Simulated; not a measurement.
# Straining ZnSnN2 (Pna2_1): density functionals against G0W0, part 3 of 5

Does the cheap functional get the change of gap under strain right for ZnSnN2 (Pna2_1)?

A semilocal functional, HSE06 and G0W0, plane waves, PAW. Known limits of the many-body steps: not at the basis limit; screening runs away on this mesh; d shell near the gap, gap tends to lie low; no spin-orbit coupling; coarse k mesh.

So far. Step 8 (Hydrostatic +0.5 %: G0W0): The gap on the mesh goes from 0.13 eV to 0.63 eV, a correction of +0.49 eV. Between the two edge states, bare exchange in place of the xc potential would open the gap by 7.61 eV, and correlation takes back 7.11 eV. Step 9 (Hydrostatic +0.5 %: HSE06): The gap stands +1.13 eV against PBE.

### Step 11. Hydrostatic -0.5 %: PBE

Level of this step: DFT, PBE, plane waves, PAW; PAW set soft_1.

Contents of input.yaml:

```yaml
crystal:
  lattice:
    - [5.8250017345, 0.0, 0.0]
    - [0.0, 6.703766929, 0.0]
    - [0.0, 0.0, 5.4531803934]
  atoms:
    - { symbol: Zn, position: [0.5830976925, 0.8749313542, 0.9988471002] }
    - { symbol: Zn, position: [0.4169023075, 0.1250686458, 0.4988471002] }
    - { symbol: Zn, position: [0.9169023075, 0.3749313542, 0.4988471002] }
    - { symbol: Zn, position: [0.0830976925, 0.6250686458, 0.9988471002] }
    - { symbol: Sn, position: [0.5887664482, 0.3751339845, 0.9993006285] }
    - { symbol: Sn, position: [0.4112335518, 0.6248660155, 0.4993006285] }
    - { symbol: Sn, position: [0.9112335518, 0.8751339845, 0.4993006285] }
    - { symbol: Sn, position: [0.0887664482, 0.1248660155, 0.9993006285] }
    - { symbol: "N", position: [0.5833193357, 0.3731727225, 0.3796551239] }
    - { symbol: "N", position: [0.4166806643, 0.6268272775, 0.8796551239] }
    - { symbol: "N", position: [0.9166806643, 0.8731727225, 0.8796551239] }
    - { symbol: "N", position: [0.0833193357, 0.1268272775, 0.3796551239] }
    - { symbol: "N", position: [0.5785160373, 0.8769301776, 0.3721981575] }
    - { symbol: "N", position: [0.4214839627, 0.1230698224, 0.8721981575] }
    - { symbol: "N", position: [0.9214839627, 0.3769301776, 0.8721981575] }
    - { symbol: "N", position: [0.0785160373, 0.6230698224, 0.3721981575] }
kpoints:
  mp_grid: { grid: [4, 4, 4] }
  band_path:
    path:
      - [0.0, 0.0, 0.0]
      - [0.5, 0.0, 0.0]
      - [0.5, 0.5, 0.0]
      - [0.0, 0.5, 0.0]
      - [0.0, 0.0, 0.5]
      - [0.5, 0.0, 0.5]
      - [0.5, 0.5, 0.5]
      - [0.0, 0.5, 0.5]
    npoints: 1
hamiltonian:
  xc: pbe
  pseudopotentials: { kind: paw, paw: { folder: soft_1 } }
scf:
  occupations: { method: fermi_dirac, width: 0.02 }
  n_extra_bands: 9
output:
  eigenvalues: true
  forces: true
  stress: true
```

Launch:

```
dft run input.yaml --threads 2 --pin off --max-ram 92160MiB --backend cuda --events-out ev --progress --plain --runs-dir out --devices 1 --max-vram 13GiB
```

Numbers of over 12 decimals in the logs are rounded to 6 here.

The program printed:

```text
[...]
GPUs: using 1 of 1 available (devices: 1).
[...]
GPU FFT provider: cuFFT
GPU libraries: cuBLAS 13.8.2, cuFFT 12.4.0, cuSOLVER 12.3.4
Crystal: 16 atoms, lattice volume = 212.944 Å³
Basis set: ecut = 420 eV, 4183 PW (Γ), exchange–correlation on 80×90×80 points (8 copies of the dense FFT grid, shifted against one another)
[...]
k-point 0: bands = [... 68 lower, 9.2571, 9.9858, 10.0281, 10.0677, 10.2847, 12.8650, 13.7375, 14.3239, ... 5 higher]
  k-point 1: bands = [... 68 lower, 9.3090, 9.3475, 9.8921, 9.9252, 11.6333, 12.8656, 13.1796, 14.2554, ... 5 higher]
  k-point 2: bands = [... 68 lower, 9.5752, 9.5752, 9.6105, 9.6105, 12.6262, 12.6262, 13.4393, 13.4393, ... 5 higher]
  k-point 26: bands = [... 68 lower, 8.6719, 8.6719, 8.8723, 8.8723, 13.7358, 13.7358, 13.7462, 13.7462, ... 5 higher]
[key lines of the parts left out:]
SCF converged after 11 iterations
Free energy (F): -40444.101478 eV
Fermi energy:    10.177721 eV
P = ⅓ Tr σ = 6.4440 GPa (64.440 kbar)
```

It took 7.4 s on 1 × NVIDIA H100 80GB HBM3 (shared by 6 runs) with 2 threads of AMD EPYC 7R13 (Zen 3), shared host; peak memory 1 GiB.

This step gave:

```yaml
pressure: 6.444 GPa
gap: 0.2170 eV
valence_top_at: Γ
conduction_bottom_at: Γ
least_direct_gap: 0.2170 eV
```

The gap is direct, at Γ. The pressure of 6 GPa says that this functional would expand the cell; it is kept.

### Step 12. Hydrostatic -0.5 %: G0W0

This step: G0W0 on PBE, plane waves, PAW; PAW set soft_1.

Edit input.yaml of step 11 so:

```diff
@@ -23,14 +23,3 @@
 kpoints:
-  mp_grid: { grid: [4, 4, 4] }
-  band_path:
-    path:
-      - [0.0, 0.0, 0.0]
-      - [0.5, 0.0, 0.0]
-      - [0.5, 0.5, 0.0]
-      - [0.0, 0.5, 0.0]
-      - [0.0, 0.0, 0.5]
-      - [0.5, 0.0, 0.5]
-      - [0.5, 0.5, 0.5]
-      - [0.0, 0.5, 0.5]
-    npoints: 1
+  mp_grid: { grid: [2, 2, 2] }
 hamiltonian:
@@ -39,7 +28,8 @@
 scf:
-  occupations: { method: fermi_dirac, width: 0.02 }
-  n_extra_bands: 9
-output:
-  eigenvalues: true
-  forces: true
-  stress: true
+  occupations: { method: fixed }
+gw:
+  n_empty_bands: 813
+  ecut_chi: 140
+  qp_bands: [v4, c4]
+  qp_kpoints: band_edges
+  screening: { model: contour_deformation }
```

The program printed:

```text
GPUs: using 1 of 1 available (devices: 1).
[...]
GPU FFT provider: cuFFT
GPU libraries: cuBLAS 13.8.2, cuFFT 12.4.0, cuSOLVER 12.3.4
Crystal: 16 atoms, lattice volume = 212.944 Å³
Basis set: ecut = 420 eV, 4183 PW (Γ)
Bands: 88, of which v1, the nominal top of the filled ones, is band 72 counted from 1 (71 counted from 0)
Symmetry: 4 space group operations
[...]
k-points: 8
[...]
0    76     14.3289    -9.6415    -4.5823   -14.3625  0.7510    14.4682    14.4675  root
[...]
7    73     13.7438   -11.2704    -4.6477   -16.2668  0.7315    14.0967    14.0925  root
     7    74     13.7438   -11.2704    -4.6477   -16.2668  0.7315    14.0967    14.0925  root
     7    75     13.7546   -11.0499    -4.5969   -15.9728  0.7321    14.0840    14.0805  root
     7    76     13.7546   -11.0499    -4.5969   -15.9728  0.7321    14.0840    14.0805  root
[key lines of the parts left out:]
SCF converged after 11 iterations
Free energy (F): -40443.910259 eV
Fermi energy:    10.082203 eV
```

The job ended after 29 s (1 × NVIDIA H100 80GB HBM3 (shared by 6 runs) with 2 threads; peak memory 2.6 GiB; 45 s of CPU time).

This step gave:

| Property | Result |
| --- | --- |
| bands summed | 885 |
| RPA ε∞ on this mesh (eigenvalues) | 462.5, 624.8, 970.4 |
| plane waves in the screening matrix | 805 |
| G0W0 gap on the mesh | 0.7304 eV |
| k of the valence top | 0, 0, 0 |
| k of the conduction bottom | 0, 0, 0 |
| starting gap on the mesh | 0.2092 eV |
| least direct G0W0 gap on the computed points | 0.7304 eV |

The gap on the mesh goes from 0.21 eV to 0.73 eV, a correction of +0.52 eV. Between the two edge states, bare exchange in place of the xc potential would open the gap by 7.84 eV, and correlation takes back 7.32 eV.

### Step 13. Hydrostatic -0.5 %: HSE06

This step: DFT, HSE06, plane waves, PAW; PAW set soft_1.

Edit input.yaml of step 12 so:

```diff
@@ -24,4 +24,15 @@
   mp_grid: { grid: [2, 2, 2] }
+  band_path:
+    path:
+      - [0.0, 0.0, 0.0]
+      - [0.5, 0.0, 0.0]
+      - [0.5, 0.5, 0.0]
+      - [0.0, 0.5, 0.0]
+      - [0.0, 0.0, 0.5]
+      - [0.5, 0.0, 0.5]
+      - [0.5, 0.5, 0.5]
+      - [0.0, 0.5, 0.5]
+    npoints: 1
 hamiltonian:
-  xc: pbe
+  xc: hse06
   pseudopotentials: { kind: paw, paw: { folder: soft_1 } }
@@ -29,7 +40,4 @@
   occupations: { method: fixed }
-gw:
-  n_empty_bands: 813
-  ecut_chi: 140
-  qp_bands: [v4, c4]
-  qp_kpoints: band_edges
-  screening: { model: contour_deformation }
+  n_extra_bands: 9
+output:
+  eigenvalues: true
```

The program printed:

```text
[...]
GPUs: using 1 of 1 available (devices: 1).
[...]
GPU FFT provider: cuFFT
GPU libraries: cuBLAS 13.8.2, cuFFT 12.4.0, cuSOLVER 12.3.4
Crystal: 16 atoms, lattice volume = 212.944 Å³
Basis set: ecut = 420 eV, 4183 PW (Γ)
Bands: 81, of which v1, the nominal top of the filled ones, is band 72 counted from 1 (71 counted from 0)
Symmetry: 4 space group operations
[...]
k-points: 8
[...]
Fermi energy:    9.242659 eV
[...]
--- Band table (eV; the first three rows and the last of 8) ---
  k-point 0: bands = [... 68 lower, 8.2932, 9.1665, 9.1962, 9.2427, 10.6142, 13.3933, 14.3366, 14.7476, ... 5 higher]
  k-point 1: bands = [... 68 lower, 8.6866, 8.6866, 8.7256, 8.7256, 13.0983, 13.0983, 13.8606, 13.8606, ... 5 higher]
  k-point 2: bands = [... 68 lower, 8.5953, 8.5953, 8.7637, 8.7637, 12.7709, 12.7709, 15.0251, 15.0251, ... 5 higher]
  k-point 7: bands = [... 68 lower, 7.6960, 7.6960, 7.8887, 7.8887, 14.2434, 14.2434, 14.2624, 14.2624, ... 5 higher]
[key lines of the parts left out:]
Free energy (F): -40459.728477 eV
```

Elapsed: 42 s, on 1 × NVIDIA H100 80GB HBM3 (shared by 6 runs) with 2 threads; peak memory 1.4 GiB.

Numbers from this step:

```
gap                  : 1.372 eV
valence top at       : Γ
conduction bottom at : Γ
least direct gap     : 1.372 eV
```

The gap stands +1.15 eV against PBE.

### Step 14. Uniaxial along z +3.0 %: relaxing the ions

This step: DFT, PBE, plane waves, PAW; PAW set soft_1.

The cell differs from the one that the last finished run ended in (a 5.825 → 5.854 Å, b 6.704 → 6.737 Å, c 5.453 → 5.645 Å).

Contents of input.yaml:

```yaml
crystal:
  lattice:
    - [5.8542731, 0.0, 0.0]
    - [0.0, 6.7374542, 0.0]
    - [0.0, 0.0, 5.6450008093]
  atoms:
    - { symbol: Zn, position: [0.5830040853, 0.8749687273, 0.9988359528] }
    - { symbol: Zn, position: [0.4169959147, 0.1250312727, 0.4988359528] }
    - { symbol: Zn, position: [0.9169959147, 0.3749687273, 0.4988359528] }
    - { symbol: Zn, position: [0.0830040853, 0.6250312727, 0.9988359528] }
    - { symbol: Sn, position: [0.5882834339, 0.3750662699, 0.9992781877] }
    - { symbol: Sn, position: [0.4117165661, 0.6249337301, 0.4992781877] }
    - { symbol: Sn, position: [0.9117165661, 0.8750662699, 0.4992781877] }
    - { symbol: Sn, position: [0.0882834339, 0.1249337301, 0.9992781877] }
    - { symbol: "N", position: [0.5831023642, 0.3734517169, 0.379240828] }
    - { symbol: "N", position: [0.4168976358, 0.6265482831, 0.879240828] }
    - { symbol: "N", position: [0.9168976358, 0.8734517169, 0.879240828] }
    - { symbol: "N", position: [0.0831023642, 0.1265482831, 0.379240828] }
    - { symbol: "N", position: [0.5791895146, 0.8766456735, 0.3726460416] }
    - { symbol: "N", position: [0.4208104854, 0.1233543265, 0.8726460416] }
    - { symbol: "N", position: [0.9208104854, 0.3766456735, 0.8726460416] }
    - { symbol: "N", position: [0.0791895146, 0.6233543265, 0.3726460416] }
kpoints:
  mp_grid: { grid: [4, 4, 4] }
hamiltonian:
  xc: pbe
  pseudopotentials: { kind: paw, paw: { folder: soft_1 } }
scf:
  occupations: { method: fermi_dirac, width: 0.02 }
relax:
  f_tol: 0.01
```

The program printed:

```text
GPUs: using 1 of 1 available (devices: 1).
[...]
GPU FFT provider: cuFFT
GPU libraries: cuBLAS 13.8.2, cuFFT 12.4.0, cuSOLVER 12.3.4
Crystal: 16 atoms, lattice volume = 222.655 Å³
Basis set: ecut = 420 eV, 4359 PW (Γ), exchange–correlation on 80×96×80 points (8 copies of the dense FFT grid, shifted against one another)
Bands: 88, of which v1, the nominal top of the filled ones, is band 72 counted from 1 (71 counted from 0)
[...]
- { symbol: Sn, position: [0.087203, 0.124209, 1.001967] }
    - { symbol: N, position: [0.583084, 0.373415, 0.375247] }
    - { symbol: N, position: [0.416916, 0.626585, 0.875247] }
    - { symbol: N, position: [0.916916, 0.873415, 0.875247] }
    - { symbol: N, position: [0.083084, 0.126585, 0.375247] }
    - { symbol: N, position: [0.580206, 0.876188, 0.371793] }
    - { symbol: N, position: [0.419794, 0.123812, 0.871793] }
    - { symbol: N, position: [0.919794, 0.376188, 0.871793] }
    - { symbol: N, position: [0.080206, 0.623812, 0.371793] }
[key lines of the parts left out:]
SCF converged after 2 iterations
Free energy (F): -40444.217922 eV
Fermi energy:    9.404937 eV
```

The job ended after 12 s (1 × NVIDIA H100 80GB HBM3 (shared by 6 runs) with 2 threads; peak memory 1 GiB).

The steps of the relaxation:

| step | energy less that of the first step (eV) | largest force component (eV/Å) |
| --- | --- | --- |
| 1 | 0.0000 | 0.3942 |
| 2 | -0.0277 | 0.1462 |
| 3 | -0.0339 | 0.0621 |
| 4 | -0.0353 | 0.0034 |
| 5 | -0.0353 | 0.0034 |

Forces are held to the 4 operations that the run works with; a distortion that breaks them can't arise in this run.

The atoms that moved most (Å):

| atom | dx | dy | dz | length |
| --- | --- | --- | --- | --- |
| N9 | 0.000 | 0.000 | -0.023 | 0.023 |
| N12 | 0.000 | 0.000 | -0.023 | 0.023 |
| N10 | 0.000 | 0.000 | -0.023 | 0.023 |
| N11 | 0.000 | 0.000 | -0.023 | 0.023 |
| Sn7 | 0.006 | 0.005 | 0.015 | 0.017 |
| Sn6 | 0.006 | -0.005 | 0.015 | 0.017 |
| Sn8 | -0.006 | -0.005 | 0.015 | 0.017 |
| Sn5 | -0.006 | 0.005 | 0.015 | 0.017 |

Final coordinates:

```cif
data_structure
_symmetry_space_group_name_H-M 'P 1'
_symmetry_Int_Tables_number 1
_cell_length_a 5.8543
_cell_length_b 6.7375
_cell_length_c 5.6450
_cell_angle_alpha 90.000
_cell_angle_beta 90.000
_cell_angle_gamma 90.000
_cell_volume 222.66
loop_
_atom_site_label
_atom_site_type_symbol
_atom_site_fract_x
_atom_site_fract_y
_atom_site_fract_z
_atom_site_occupancy
Zn1 Zn 0.58309 0.87463 0.00099 1
Zn2 Zn 0.41691 0.12537 0.50099 1
Zn3 Zn 0.91691 0.37463 0.50099 1
Zn4 Zn 0.08309 0.62537 0.00099 1
Sn5 Sn 0.58720 0.37579 0.00197 1
Sn6 Sn 0.41280 0.62421 0.50197 1
Sn7 Sn 0.91280 0.87579 0.50197 1
Sn8 Sn 0.08720 0.12421 0.00197 1
N9 N 0.58308 0.37342 0.37525 1
N10 N 0.41692 0.62658 0.87525 1
N11 N 0.91692 0.87342 0.87525 1
N12 N 0.08308 0.12658 0.37525 1
N13 N 0.58021 0.87619 0.37179 1
N14 N 0.41979 0.12381 0.87179 1
N15 N 0.91979 0.37619 0.87179 1
N16 N 0.08021 0.62381 0.37179 1
```

### Step 15. Uniaxial along z +3.0 %: PBE

Contents of input.yaml:

```yaml
crystal:
  lattice:
    - [5.8542731, 0.0, 0.0]
    - [0.0, 6.7374542, 0.0]
    - [0.0, 0.0, 5.6450008093]
  atoms:
    - { symbol: Zn, position: [0.5830855293, 0.8746271739, 1.0009943898] }
    - { symbol: Zn, position: [0.4169144707, 0.1253728261, 0.5009943898] }
    - { symbol: Zn, position: [0.9169144707, 0.3746271739, 0.5009943898] }
    - { symbol: Zn, position: [0.0830855293, 0.6253728261, 1.0009943898] }
    - { symbol: Sn, position: [0.5872033088, 0.3757912222, 1.0019666838] }
    - { symbol: Sn, position: [0.4127966912, 0.6242087778, 0.5019666838] }
    - { symbol: Sn, position: [0.9127966912, 0.8757912222, 0.5019666838] }
    - { symbol: Sn, position: [0.0872033088, 0.1242087778, 1.0019666838] }
    - { symbol: "N", position: [0.5830839715, 0.3734151754, 0.375246939] }
    - { symbol: "N", position: [0.4169160285, 0.6265848246, 0.875246939] }
    - { symbol: "N", position: [0.9169160285, 0.8734151754, 0.875246939] }
    - { symbol: "N", position: [0.0830839715, 0.1265848246, 0.375246939] }
    - { symbol: "N", position: [0.5802062961, 0.876187923, 0.3717929975] }
    - { symbol: "N", position: [0.4197937039, 0.123812077, 0.8717929975] }
    - { symbol: "N", position: [0.9197937039, 0.376187923, 0.8717929975] }
    - { symbol: "N", position: [0.0802062961, 0.623812077, 0.3717929975] }
kpoints:
  mp_grid: { grid: [4, 4, 4] }
  band_path:
    path:
      - [0.0, 0.0, 0.0]
      - [0.5, 0.0, 0.0]
      - [0.5, 0.5, 0.0]
      - [0.0, 0.5, 0.0]
      - [0.0, 0.0, 0.5]
      - [0.5, 0.0, 0.5]
      - [0.5, 0.5, 0.5]
      - [0.0, 0.5, 0.5]
    npoints: 1
hamiltonian:
  xc: pbe
  pseudopotentials: { kind: paw, paw: { folder: soft_1 } }
scf:
  occupations: { method: fermi_dirac, width: 0.02 }
  n_extra_bands: 9
output:
  eigenvalues: true
  forces: true
  stress: true
```

The program printed:

```text
[...]
GPUs: using 1 of 1 available (devices: 1).
[...]
GPU FFT provider: cuFFT
GPU libraries: cuBLAS 13.8.2, cuFFT 12.4.0, cuSOLVER 12.3.4
Crystal: 16 atoms, lattice volume = 222.655 Å³
Basis set: ecut = 420 eV, 4359 PW (Γ), exchange–correlation on 80×96×80 points (8 copies of the dense FFT grid, shifted against one another)
[...]
k-point 0: bands = [... 68 lower, 8.6788, 9.1944, 9.3594, 9.3878, 9.4132, 12.2121, 12.8177, 13.6180, ... 5 higher]
  k-point 1: bands = [... 68 lower, 8.7271, 8.7464, 9.2381, 9.2626, 10.7882, 12.1548, 12.2937, 13.4466, ... 5 higher]
  k-point 2: bands = [... 68 lower, 8.9584, 8.9584, 8.9837, 8.9837, 11.8074, 11.8074, 12.5355, 12.5355, ... 5 higher]
  k-point 26: bands = [... 68 lower, 8.0070, 8.0070, 8.1892, 8.1892, 12.8400, 12.8400, 12.8422, 12.8422, ... 5 higher]
[key lines of the parts left out:]
SCF converged after 11 iterations
Free energy (F): -40444.217922 eV
Fermi energy:    9.404918 eV
P = ⅓ Tr σ = -0.0648 GPa (-0.648 kbar)
```

It took 13 s on 1 × NVIDIA H100 80GB HBM3 (shared by 6 runs) with 2 threads; peak memory 1 GiB.

Numbers from this step:

```
pressure             : -0.06477 GPa
gap                  : 0.02540 eV
valence top at       : Γ
conduction bottom at : Γ
least direct gap     : 0.02540 eV
```

At this level the gap is all but closed.

### Step 16. Biaxial in xy -2.0 %: relaxing the ions

The cell differs from the one that the last finished run ended in (a 5.854 → 5.737 Å, b 6.737 → 6.603 Å, c 5.645 → 5.481 Å).

Contents of input.yaml:

```yaml
crystal:
  lattice:
    - [5.737187638, 0.0, 0.0]
    - [0.0, 6.602705116, 0.0]
    - [0.0, 0.0, 5.48058331]
  atoms:
    - { symbol: Zn, position: [0.5830040853, 0.8749687273, 0.9988359528] }
    - { symbol: Zn, position: [0.4169959147, 0.1250312727, 0.4988359528] }
    - { symbol: Zn, position: [0.9169959147, 0.3749687273, 0.4988359528] }
    - { symbol: Zn, position: [0.0830040853, 0.6250312727, 0.9988359528] }
    - { symbol: Sn, position: [0.5882834339, 0.3750662699, 0.9992781877] }
    - { symbol: Sn, position: [0.4117165661, 0.6249337301, 0.4992781877] }
    - { symbol: Sn, position: [0.9117165661, 0.8750662699, 0.4992781877] }
    - { symbol: Sn, position: [0.0882834339, 0.1249337301, 0.9992781877] }
    - { symbol: "N", position: [0.5831023642, 0.3734517169, 0.379240828] }
    - { symbol: "N", position: [0.4168976358, 0.6265482831, 0.879240828] }
    - { symbol: "N", position: [0.9168976358, 0.8734517169, 0.879240828] }
    - { symbol: "N", position: [0.0831023642, 0.1265482831, 0.379240828] }
    - { symbol: "N", position: [0.5791895146, 0.8766456735, 0.3726460416] }
    - { symbol: "N", position: [0.4208104854, 0.1233543265, 0.8726460416] }
    - { symbol: "N", position: [0.9208104854, 0.3766456735, 0.8726460416] }
    - { symbol: "N", position: [0.0791895146, 0.6233543265, 0.3726460416] }
kpoints:
  mp_grid: { grid: [4, 4, 4] }
hamiltonian:
  xc: pbe
  pseudopotentials: { kind: paw, paw: { folder: soft_1 } }
scf:
  occupations: { method: fermi_dirac, width: 0.02 }
relax:
  f_tol: 0.01
output:
  write_density: true
  write_potential: true
  elf: true
  volumetric_format: npy
```

The program printed:

```text
GPUs: using 1 of 1 available (devices: 1).
[...]
GPU FFT provider: cuFFT
GPU libraries: cuBLAS 13.8.2, cuFFT 12.4.0, cuSOLVER 12.3.4
Crystal: 16 atoms, lattice volume = 207.610 Å³
Basis set: ecut = 420 eV, 4067 PW (Γ), exchange–correlation on 80×90×80 points (8 copies of the dense FFT grid, shifted against one another)
Bands: 88, of which v1, the nominal top of the filled ones, is band 72 counted from 1 (71 counted from 0)
[...]
- { symbol: Sn, position: [0.089501, 0.124095, 1.001303] }
    - { symbol: N, position: [0.583995, 0.372250, 0.377626] }
    - { symbol: N, position: [0.416005, 0.627750, 0.877626] }
    - { symbol: N, position: [0.916005, 0.872250, 0.877626] }
    - { symbol: N, position: [0.083995, 0.127750, 0.377626] }
    - { symbol: N, position: [0.577148, 0.877353, 0.369804] }
    - { symbol: N, position: [0.422852, 0.122647, 0.869804] }
    - { symbol: N, position: [0.922852, 0.377353, 0.869804] }
    - { symbol: N, position: [0.077148, 0.622647, 0.369804] }
[key lines of the parts left out:]
SCF converged after 6 iterations
Free energy (F): -40443.787936 eV
Fermi energy:    10.630546 eV
```

Run time: 21 s. Hardware: 1 × NVIDIA H100 80GB HBM3 (shared by 6 runs) with 2 threads; peak memory 1.2 GiB; 30 s of CPU time.

Relaxation path:

| step | energy less that of the first step (eV) | largest force component (eV/Å) |
| --- | --- | --- |
| 1 | 0.0000 | 0.3970 |
| 2 | -0.0265 | 0.1706 |
| 3 | -0.0344 | 0.0532 |
| 4 | -0.0351 | 0.0046 |
| 5 | -0.0351 | 0.0046 |

The run keeps the 4 symmetry operations that it works with, so distortions that break them were not tested.

The atoms that moved most (Å):

| atom | dx | dy | dz | length |
| --- | --- | --- | --- | --- |
| N14 | 0.012 | -0.005 | -0.016 | 0.020 |
| N13 | -0.012 | 0.005 | -0.016 | 0.020 |
| N16 | -0.012 | -0.005 | -0.016 | 0.020 |
| N15 | 0.012 | 0.005 | -0.016 | 0.020 |
| Sn7 | -0.007 | 0.006 | 0.011 | 0.014 |
| Sn6 | -0.007 | -0.006 | 0.011 | 0.014 |
| Sn8 | 0.007 | -0.006 | 0.011 | 0.014 |
| Sn5 | 0.007 | 0.006 | 0.011 | 0.014 |

[end of part 3 of 5]

[Paths, hosts, dates, memory and timing lines, banners, echoed tables and standing remarks are left out of the program output.]

[Logs are printed without paths, hosts, clocks, repeated set-up lines and the standing remarks that a program may print on its own settings, such as how far it seeks lower states.]

[Runs of the session that timed out or met a known fault of the program may be left out.]

[Cells called generated may have been cut or substituted from an entry of the Crystallography Open Database or the Materials Project.]

[Hosts, paths, dates, database ids (printed as entryN), source tags and the programs' standing remarks are cut or masked in the printed files.]
